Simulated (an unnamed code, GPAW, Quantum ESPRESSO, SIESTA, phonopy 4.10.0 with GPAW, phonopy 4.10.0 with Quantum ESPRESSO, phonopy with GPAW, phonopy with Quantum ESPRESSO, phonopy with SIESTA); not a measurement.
# SiO2 (P4_2/mnm): modes at Γ in several programs

Aim: the zone-centre modes of SiO2 (P4_2/mnm) from the forces on displaced atoms, in more than one program.

Main program and level: Quantum ESPRESSO 7.5; DFT LDA, plane waves, GBRV ultrasoft pseudopotentials (first level).

Report form: the programs' logs are mostly left out.

### 1. Starting point

It takes space group P4_2/mnm (No. 136, tetragonal). Conventional cell: a = 4.233 Å, b = 4.233 Å, c = 2.693 Å, α = 90.00°, β = 90.00°, γ = 90.00°. Si has 6 O at 1.78 to 1.84 Å nearest. Nearest to O lie 3 Si at 1.78 to 1.84 Å. Farther neighbours and most contacts between anions are not listed.

### 2. A probe with smearing

A cheap run with smearing and empty bands tells whether the crystal has a gap, which sets the smearing width and the k meshes later on.

This step: DFT LDA, scalar-relativistic, plane waves, PAW; PAW set soft_1 (unnamed code).

Contents of input.yaml:

```yaml
crystal:
  lattice:
    - [4.233169, 0.0, 0.0]
    - [0.0, 4.233169, 0.0]
    - [0.0, 0.0, 2.693495]
  atoms:
    - { symbol: Si, position: [0.5, 0.5, 0.5] }
    - { symbol: Si, position: [0.0, 0.0, 0.0] }
    - { symbol: O, position: [0.693161, 0.693161, 0.0] }
    - { symbol: O, position: [0.193161, 0.806839, 0.5] }
    - { symbol: O, position: [0.306839, 0.306839, 0.0] }
    - { symbol: O, position: [0.806839, 0.193161, 0.5] }
kpoints:
  mp_grid: { grid: [4, 4, 6] }
hamiltonian:
  xc: lda
  pseudopotentials: { kind: paw, paw: { folder: soft_1 }, xc_functional: pbe }
scf:
  occupations: { method: gaussian, width: 0.1 }
output:
  forces: true
  stress: true
  eigenvalues: true
```

On the command line:

```console
$ dft run input.yaml --threads 4 --pin off --max-ram 9216MiB --backend cpu --events-out ev --progress --plain --runs-dir out
```

Elapsed: 0.47 s, on 4 threads of Arm Neoverse V2, shared host; peak memory 0.29 GiB; 1.5 s of CPU time.

Worked out from the results:

| Property | Result |
| --- | --- |
| pressure | -14.12 GPa |
| gap on the k-mesh | 5.013 eV |
| volume per atom | 8.044 Å³ |

A gap of 5.0 eV opens on this mesh, so the crystal is taken as an insulator; the start stands at -14 GPa.

### 3. The level's own cell, Quantum ESPRESSO LDA

A level has its own equilibrium cell, which is sought here; levels that aren't relaxed below take the first one's cell. Plane waves with GBRV ultrasoft potentials: the basis doesn't move with the atoms and converges with the cutoff.

This step: DFT LDA, plane waves, GBRV ultrasoft pseudopotentials (Quantum ESPRESSO 7.5).

Contents of relax.py:

```python
import os
import numpy as np
from ase.io import read, write
from ase.calculators.espresso import Espresso, EspressoProfile
from ase.constraints import FixSymmetry
from ase.optimize import BFGS
from ase.filters import FrechetCellFilter

def calculator(label):
    return Espresso(profile=EspressoProfile(command='mpirun -n 4 pw.x -nk 4', pseudo_dir=os.path.abspath('pseudo')), directory=label,
                    pseudopotentials={'Si': 'Si.upf', 'O': 'O.upf'}, kpts=(6, 6, 8),
                    input_data=dict(ecutwfc=61.0, ecutrho=366.0, occupations='smearing', smearing='gaussian', degauss=0.002, conv_thr=1e-10,
                                    mixing_beta=0.7, electron_maxstep=200, tprnfor=True, tstress=True))

atoms = read('POSCAR')
atoms.set_constraint(FixSymmetry(atoms, symprec=1e-3))
atoms.calc = calculator('relax')
opt = BFGS(FrechetCellFilter(atoms), trajectory='relax.traj')
if not opt.run(fmax=0.002, steps=80):
    raise RuntimeError('relaxation not converged')
print('cell', atoms.cell.cellpar().round(4), 'volume per atom', round(atoms.get_volume() / len(atoms), 4))
```

Contents of POSCAR:

```
Si O 
 1.0000000000000000
     4.2331690000000002    0.0000000000000000    0.0000000000000000
     0.0000000000000000    4.2331690000000002    0.0000000000000000
     0.0000000000000000    0.0000000000000000    2.6934950000000000
 Si  O  
   2   4
Direct
  0.5000000000000000  0.5000000000000000  0.5000000000000000
  0.0000000000000000  0.0000000000000000  0.0000000000000000
  0.6931610000000000  0.6931610000000000  0.0000000000000000
  0.1931610000000000  0.8068390000000000  0.5000000000000000
  0.3068390000000000  0.3068390000000000  0.0000000000000000
  0.8068390000000000  0.1931610000000000  0.5000000000000000
```

On the command line:

```console
$ python relax.py
```

The steps of the relaxation:

```
step  energy less that of the first step (eV)  largest force (eV/Å)  volume (Å³)
   1                                   0.0000                0.1200        48.27
   2                                  -0.0189                0.0377        48.03
   3                                  -0.0813                0.3630        46.44
   4                                  -0.0871                0.2430        46.29
   5                                  -0.0917                0.0035        46.10
   6                                  -0.0919                0.0106        46.10
   7                                  -0.0937                0.0339        46.06
   8                                  -0.0938                0.0111        46.04
   9                                  -0.0938                0.0004        46.04
```

```csv
"conventional cell, symmetrised",before,after,change
a (Å),4.233,4.158,-1.8 %
b (Å),4.233,4.158,-1.8 %
c (Å),2.693,2.663,-1.1 %
volume (Å³/atom),8.04,7.67,-4.6 %
```

Final coordinates:

```
CELL_PARAMETERS angstrom
4.15808 0.00000 0.00000
0.00000 4.15808 0.00000
0.00000 0.00000 2.66284
ATOMIC_POSITIONS crystal
Si 0.50000 0.50000 0.50000
Si 0.00000 0.00000 0.00000
O 0.69444 0.69444 0.00000
O 0.19444 0.80556 0.50000
O 0.30556 0.30556 0.00000
O 0.80556 0.19444 0.50000
```

Numbers from this step:

```
volume per atom : 7.673 Å³
```

The cutoff is raised for this step, since the stress converges more slowly than the forces and a low one would shrink the cell.

### 4. Displaced cells, Quantum ESPRESSO LDA (own cell)

At the zone centre all cells move alike, so single atoms of the unit cell are moved, by 0.02 Å along the few directions that symmetry leaves unlike.

Contents of forces.py:

```python
import os
import numpy as np
from ase.io import read, write
from ase.calculators.espresso import Espresso, EspressoProfile
from glob import glob

def calculator(label):
    return Espresso(profile=EspressoProfile(command='mpirun -n 4 pw.x -nk 4', pseudo_dir=os.path.abspath('pseudo')), directory=label,
                    pseudopotentials={'Si': 'Si.upf', 'O': 'O.upf'}, kpts=(6, 6, 8),
                    input_data=dict(ecutwfc=45.0, ecutrho=270.0, occupations='smearing', smearing='gaussian', degauss=0.002, conv_thr=1e-10,
                                    mixing_beta=0.7, electron_maxstep=200, tprnfor=True, tstress=False))

forces = []
for name in sorted(glob('POSCAR-*')):
    atoms = read(name, format='vasp')
    atoms.calc = calculator(name.replace('POSCAR', 'disp'))
    forces.append(atoms.get_forces())
    print(name, 'energy', round(atoms.get_potential_energy(), 6), 'eV  largest force', round(float(abs(forces[-1]).max()), 5), 'eV/A', flush=True)
np.save('forces.npy', np.array(forces))
```

Contents of POSCAR:

```
Si O 
 1.0000000000000000
     4.1580826000000002    0.0000000000000000    0.0000000000000000
     0.0000000000000000    4.1580826000000002    0.0000000000000000
     0.0000000000000000    0.0000000000000000    2.6628378000000001
 Si  O  
   2   4
Direct
  0.5000000000000000  0.5000000000000000  0.5000000000000000
  0.0000000000000000  0.0000000000000000  0.0000000000000000
  0.6944362999999999  0.6944362999999999  0.0000000000000000
  0.1944363000000000  0.8055637000000000  0.5000000000000000
  0.3055637000000000  0.3055637000000000  0.0000000000000000
  0.8055637000000000  0.1944363000000000  0.5000000000000000
```

Contents of displace.py:

```python
import phonopy
from phonopy.interface.calculator import read_crystal_structure, write_supercells_with_displacements

cell, info = read_crystal_structure('POSCAR', interface_mode='vasp')
ph = phonopy.Phonopy(cell, supercell_matrix=[1, 1, 1], primitive_matrix='P')
ph.generate_displacements(distance=0.02)
write_supercells_with_displacements('vasp', ph.supercell, ph.supercells_with_displacements)
ph.save('phonopy_disp.yaml')
print(len(ph.supercells_with_displacements), 'displaced supercells of', len(ph.supercell), 'atoms')
```

On the command line:

```console
$ python displace.py
$ python forces.py
```

The largest force components lie between 0.38 and 0.54 eV/Å. The forces are taken at 45 Ry, well under the cutoff of the relaxation, so they carry a larger basis error.

### 5. From forces to phonons, Quantum ESPRESSO LDA (own cell)

Forces over shifts give the constants, symmetry fills in the rest, and the drift of the forces is removed so that the acoustic modes vanish at Γ.

Contents of phonons.py:

```python
import numpy as np
import phonopy

ph = phonopy.load('phonopy_disp.yaml', produce_fc=False, is_nac=False)
f = np.load('forces.npy')
ph.forces = f - f.mean(axis=1, keepdims=True)
ph.produce_force_constants()
ph.symmetrize_force_constants()
ph.run_qpoints([[0, 0, 0]])
print('THz', np.round(ph.qpoints.frequencies[0], 3))
ph.set_irreps([0, 0, 0], degeneracy_tolerance=0.05)
ph.show_irreps()
```

On the command line:

```console
$ python phonons.py
```

Worked out from the results:

- highest optical zone-centre mode (no LO-TO term): 946.8 cm⁻¹
- lowest optical zone-centre mode: 217.5 cm⁻¹

No LO-TO term; unit eigenvectors of the mass-weighted matrix. Modes at Γ, with each element's share of the kinetic energy:

```
mode  frequency (cm⁻¹)  Si %  O %
   1               0.0    47   53
   2               0.0    47   53
   3               0.0    47   53
   4             217.5     0  100
   5             382.9    81   19
   6             464.9    44   56
   7             464.9    44   56
   8             583.4     0  100
   9             583.4     0  100
  10             584.9    63   37
  11             584.9    63   37
  12             589.6     0  100
  13             657.2    53   47
  14             753.2     0  100
  15             757.4    19   81
  16             822.5    47   53
  17             822.5    47   53
  18             946.8     0  100
```

Displacements in mode 4 (217.5 cm⁻¹), the largest set to 1:
```
Si1  0.00  0.00  0.00
Si2  0.00  0.00  0.00
O3  -1.00  1.00  0.00
O4  -1.00 -1.00  0.00
O5   1.00 -1.00  0.00
O6   1.00  1.00  0.00
```

Displacements in mode 17 (822.5 cm⁻¹), the largest set to 1:
```
Si1  0.17 -0.42  0.00
Si2 -0.92  1.00  0.00
O3  -0.23  0.47  0.00
O4   0.89 -0.98  0.00
O5  -0.23  0.47  0.00
O6   0.89 -0.98  0.00
```

The lowest optical mode at Γ lies at 218 cm⁻¹.

### 6. Relaxing the atoms, GPAW LDA

The cell is kept, and the atoms are brought to rest at this level, so that the force constants belong to its own geometry. Plane waves don't move with the atoms and converge with the cutoff; the PAW setups add fixed atomic parts.

This step: DFT LDA, scalar-relativistic, plane waves, GPAW PAW setups (GPAW 26.7.0).

Contents of relax.py:

```python
import os
import numpy as np
from ase.io import read, write
from gpaw import GPAW, PW, FermiDirac
from ase.constraints import FixSymmetry
from ase.optimize import BFGS

def calculator(label):
    return GPAW(mode=PW(650), xc='LDA', kpts={'size': (6, 6, 8), 'gamma': True}, occupations=FermiDirac(0.01),
                convergence={'forces': 1e-4, 'density': 1e-7}, maxiter=200, txt=label + '.txt')

atoms = read('POSCAR')
atoms.set_constraint(FixSymmetry(atoms, symprec=1e-3))
atoms.calc = calculator('relax')
opt = BFGS(atoms, trajectory='relax.traj')
if not opt.run(fmax=0.002, steps=80):
    raise RuntimeError('relaxation not converged')
print('cell', atoms.cell.cellpar().round(4), 'volume per atom', round(atoms.get_volume() / len(atoms), 4))
```

POSCAR is that of step 4.

On the command line:

```console
$ mpirun -n 4 gpaw python relax.py
```

Hardly anything moved in the relaxation; the energy changed by under 0.2 meV an atom.

The free energy falls by 0.1 meV an atom, and the optimiser's largest gradient ends at 1.4e-4 eV/Å.

### 7. Displaced cells, GPAW LDA

Contents of forces.py:

```python
import os
import numpy as np
from ase.io import read, write
from gpaw import GPAW, PW, FermiDirac
from glob import glob
from ase.parallel import parprint, world

def calculator(label):
    return GPAW(mode=PW(650), xc='LDA', kpts={'size': (6, 6, 8), 'gamma': True}, occupations=FermiDirac(0.01),
                convergence={'forces': 1e-4, 'density': 1e-7}, maxiter=200, txt=label + '.txt')

forces = []
for name in sorted(glob('POSCAR-*')):
    atoms = read(name, format='vasp')
    atoms.calc = calculator(name.replace('POSCAR', 'disp'))
    forces.append(atoms.get_forces())
    parprint(name, 'energy', round(atoms.get_potential_energy(), 6), 'eV  largest force', round(float(abs(forces[-1]).max()), 5), 'eV/A', flush=True)
if world.rank == 0:
    np.save('forces.npy', np.array(forces))
```

Contents of POSCAR:

```
Si O 
 1.0000000000000000
     4.1580826000000002    0.0000000000000000    0.0000000000000000
     0.0000000000000000    4.1580826000000002    0.0000000000000000
     0.0000000000000000    0.0000000000000000    2.6628378000000001
 Si  O  
   2   4
Direct
  0.5000000000000000  0.5000000000000000  0.5000000000000000
  0.0000000000000000  0.0000000000000000  0.0000000000000000
  0.6948110000000000  0.6948110000000000  0.0000000000000000
  0.1948110000000000  0.8051890000000000  0.5000000000000000
  0.3051890000000000  0.3051890000000000  0.0000000000000000
  0.8051890000000000  0.1948110000000000  0.5000000000000000
```

displace.py is that of step 4.

On the command line:

```console
$ python displace.py
$ mpirun -n 4 gpaw python forces.py
```

Numbers from this step:

| Quantity | Value |
| --- | --- |
| net force left over, by displaced cell | 1.00e-5, 6.00e-5, 5.00e-5 eV/Å |

The largest force components lie between 0.39 and 0.56 eV/Å.

### 8. From forces to phonons, GPAW LDA

phonons.py is that of step 5.

On the command line:

```console
$ python phonons.py
```

Numbers from this step:

| Property | Result |
| --- | --- |
| highest optical zone-centre mode (no LO-TO term) | 959.7 cm⁻¹ |
| lowest optical zone-centre mode | 209.6 cm⁻¹ |

No LO-TO term; unit eigenvectors of the mass-weighted matrix. The modes at Γ (shares of kinetic energy by element, %):

| mode | frequency (cm⁻¹) | Si % | O % |
| --- | --- | --- | --- |
| 1 | 0.0 | 47 | 53 |
| 2 | 0.0 | 47 | 53 |
| 3 | 0.0 | 47 | 53 |
| 4 | 209.6 | 0 | 100 |
| 5 | 383.0 | 79 | 21 |
| 6 | 462.9 | 40 | 60 |
| 7 | 462.9 | 40 | 60 |
| 8 | 583.7 | 0 | 100 |
| 9 | 594.3 | 0 | 100 |
| 10 | 594.3 | 0 | 100 |
| 11 | 602.5 | 68 | 32 |
| 12 | 602.5 | 68 | 32 |
| 13 | 677.0 | 53 | 47 |
| 14 | 765.3 | 0 | 100 |
| 15 | 774.7 | 21 | 79 |
| 16 | 835.0 | 45 | 55 |
| 17 | 835.0 | 45 | 55 |
| 18 | 959.7 | 0 | 100 |

The highest optical mode goes from 947 cm⁻¹ in the first level to 960 cm⁻¹ in the same cell.

### 9. Side by side: Quantum ESPRESSO LDA GBRV ultrasoft 45 (own cell) and GPAW LDA 650

Modes are matched by rank at each shared wavevector, so modes of unlike symmetry can be paired where their order differs.

Numbers from this step:

| Property | Result |
| --- | --- |
| root-mean-square difference | 11.74 cm⁻¹ |
| largest difference | 19.84 cm⁻¹ |

The 12 of 15 modes that differ most. Frequencies side by side:

| q (reciprocal lattice) | mode | Quantum ESPRESSO LDA GBRV ultrasoft 45 (own cell) (cm⁻¹) | GPAW LDA 650 (cm⁻¹) |
| --- | --- | --- | --- |
| 0 0 0 | 4 | 217.5 | 209.6 |
| 0 0 0 | 6 | 464.9 | 462.9 |
| 0 0 0 | 9 | 583.4 | 594.3 |
| 0 0 0 | 10 | 584.9 | 594.3 |
| 0 0 0 | 11 | 584.9 | 602.5 |
| 0 0 0 | 12 | 589.6 | 602.5 |
| 0 0 0 | 13 | 657.2 | 677 |
| 0 0 0 | 14 | 753.2 | 765.3 |
| 0 0 0 | 15 | 757.4 | 774.7 |
| 0 0 0 | 16 | 822.5 | 835 |
| 0 0 0 | 17 | 822.5 | 835 |
| 0 0 0 | 18 | 946.8 | 959.7 |

The largest difference on the solved modes is 19.8 cm⁻¹, 2.1 % of the first level's highest frequency, between 657 and 677 cm⁻¹ as paired by rank.

### 10. Relaxing the atoms, SIESTA LDA SZP

The cell is kept, and the atoms are brought to rest at this level, so that the force constants belong to its own geometry. Strictly confined atomic orbitals (SZP) keep the basis small; forces then carry an error of the basis and a ripple from the real-space grid.

This step: DFT LDA, numerical atomic orbitals (SZP), PseudoDojo norm-conserving pseudopotentials converted to PSML (SIESTA 5.4.2).

Contents of relax.py:

```python
import os
import numpy as np
from ase.io import read, write
from ase.units import Rydberg
from ase.calculators.siesta import Siesta
from ase.calculators.siesta.parameters import Species
from ase.constraints import FixSymmetry
from ase.optimize import BFGS

def calculator(label):
    return Siesta(label='siesta', directory=label, command='mpirun -n 4 siesta < PREFIX.fdf > PREFIX.out', xc='PW92', basis_set='SZP',
                  energy_shift=0.01 * Rydberg, mesh_cutoff=800 * Rydberg, spin='non-polarized', pseudo_path=os.path.abspath('pseudo'), symlink_pseudos=True,
                  species=[Species(symbol=e, basis_set='SZP', pseudopotential=e + '.psml') for e in ['Si', 'O']],
                  fdf_arguments={'kgrid.MonkhorstPack': ['6 0 0 0.0', '0 6 0 0.0', '0 0 8 0.0'], 'SCF.DM.Tolerance': 1e-6, 'MaxSCFIterations': 200, 'SCF.MustConverge': True,
                                 'ElectronicTemperature': '0.01 eV', 'SCF.Mixer.Weight': 0.2, 'SCF.Mixer.History': 8, 'Diag.ParallelOverK': True,
                                 'Grid.CellSampling': ['0.5 0.5 0.0', '0.5 0.0 0.5', '0.0 0.5 0.5']})

atoms = read('POSCAR')
atoms.set_constraint(FixSymmetry(atoms, symprec=1e-3))
atoms.calc = calculator('relax')
opt = BFGS(atoms, trajectory='relax.traj')
if not opt.run(fmax=0.002, steps=80):
    raise RuntimeError('relaxation not converged')
print('cell', atoms.cell.cellpar().round(4), 'volume per atom', round(atoms.get_volume() / len(atoms), 4))
```

Contents of POSCAR:

```
Si O 
 1.0000000000000000
     4.1580826000000002    0.0000000000000000    0.0000000000000000
     0.0000000000000000    4.1580826000000002    0.0000000000000000
     0.0000000000000000    0.0000000000000000    2.6628378000000001
 Si  O  
   2   4
Direct
  0.5000000000000000  0.5000000000000000  0.5000000000000000
  0.0000000000000000  0.0000000000000000  0.0000000000000000
  0.6944362999999999  0.6944362999999999  0.0000000000000000
  0.1944363000000000  0.8055637000000000  0.5000000000000000
  0.3055637000000000  0.3055637000000000  0.0000000000000000
  0.8055637000000000  0.1944363000000000  0.5000000000000000
```

On the command line:

```console
$ python relax.py
```

Hardly anything moved in the relaxation; the energy changed by under 0.2 meV an atom.

The free energy falls by 0.1 meV an atom, and the optimiser's largest gradient ends at 1.5e-4 eV/Å.

(Part 1 of 2 ends here.)

[Host names and launcher messages were left out of these logs when they were recorded.]

[Logs are printed without paths, hosts, clocks, repeated set-up lines and the standing remarks that a program may print on its own settings, such as how far it seeks lower states.]

[Hosts, paths, dates, database ids (printed as entryN), source tags and the programs' standing remarks are cut or masked in the printed files.]
